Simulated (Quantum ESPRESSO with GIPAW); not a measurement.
# 31P shielding of AlP under strain

The database entry behind the starting cell differs from later determinations by our own check (0.1 to 0.3 % short, probably kX units), so it need not match the best structure at ambient conditions.

GIPAW runs (PBEsol, plane-wave PAW from pslibrary 1.0.0 recipes, cutoffs 55 and 330 Ry, one 11×11×11 mesh for all shielding runs; Quantum ESPRESSO with GIPAW, a patched development version; no spin-orbit coupling, no macroscopic shape term) on AlP, space group F-43m before straining. The cell below is strained equally along all axes, and the atoms keep their fractional coordinates.

```
P Al
1.0
     0.00000    2.72550    2.72550
     2.72550    0.00000    2.72550
     2.72550    2.72550    0.00000
P Al
1 1
Cartesian
  1.3627 1.3627 1.3627
  0.0000 0.0000 0.0000
```

The cell is an entry of the Crystallography Open Database; it need not be the form that is stable at ambient conditions.

The bonds are those of P (atom 1; PAl4). One row is withheld.

| strain (%) | mean bond (Å) | σ_iso P (ppm) | σ_iso Al (ppm) |
| --- | --- | --- | --- |
| -2 | 2.3131 | 492.62 | 416.59 |
| -1.5 | 2.3249 | 485.27 | 415.59 |
| -1 | 2.3367 | ? | ? |
| 0 | 2.3604 | 462.02 | 412.63 |
| +0.5 | 2.3722 | 453.84 | 411.66 |
| +1 | 2.3840 | 445.41 | 410.69 |
| +2 | 2.4076 | 427.81 | 408.76 |

**Task.** Fit σ_iso of P against strain, judge whether a straight line is enough, and predict the withheld row at -1 %.

1. With n = 6: Σx = 0.000, Σy = 2766.97, Σx² = 11.5000, Σxy = -185.195.

2. Slope b = (nΣxy − ΣxΣy)/(nΣx² − (Σx)²) = -16.10 ppm per %, intercept a = (Σy − bΣx)/n = 461.16 ppm.

3. Residuals (run less line), in the order of the table: -0.75, -0.05, +0.86, +0.73, +0.35, -1.14 ppm. They bend in one sense; the largest is 1.8 % of the range of σ, so a line serves for most purposes and a parabola takes up the rest: σ = 462.04 − 16.193 x − 0.457 x², with residuals of 0.03 ppm or less.

4. At -1 % (inside the fitted range) the line gives 477.27 ppm and the parabola 477.77 ppm.

5. The run gives:

```csv
strain (%),mean bond (Å),σ_iso P (ppm),σ_iso Al (ppm)
-1,2.3367,477.72,414.59
```

Prediction less run: the line misses by -0.45 ppm, the parabola by +0.05 ppm. By the parabola, a strain of +1 % changes σ of P by -16.65 ppm and one of −1 % by +15.74 ppm; the mean slope is -16.10 ppm per %, or 6.8 ppm for 0.01 Å of mean bond length. The shift moves the opposite way, scaled by the slope of a reference line. Over the table σ of Al goes from 416.59 to 408.76 ppm. Zero strain is the database's lattice, not this functional's rest cell, and neither cutoff nor mesh was tested for the slopes. The omitted shape term, common to all sites, changes with strain too. This build of gipaw.x prints that it is not audited and that its numbers are no references by themselves.

Wall times in the study that this comes from, which may hold more runs than are used here (PBEsol, AlP, 2 atoms, k-mesh 11×11×11, cutoff 55 Ry), all on 4 MPI ranks of Arm Neoverse V2, shared host:

| program | run | runs | wall time |
| --- | --- | --- | --- |
| Quantum ESPRESSO's pw.x | SCF | 7 | 5.8 to 8.2 s each |
| Quantum ESPRESSO's gipaw.x | NMR shieldings | 7 | 40 to 42 s each |

Each time is that of one step. Some steps read the files of earlier runs, which need not all be listed here.

[Banner, clock, file and message-heading lines were taken out of the pw.x and gipaw.x logs.]

[Logs are printed without paths, hosts, clocks, repeated set-up lines and the standing remarks that a program may print on its own settings, such as how far it seeks lower states.]

[Hosts, paths, dates, database ids (printed as entryN), source tags and the programs' standing remarks are cut or masked in the printed files.]

[This study's Quantum ESPRESSO runs used a patched development version (8.0dev).]
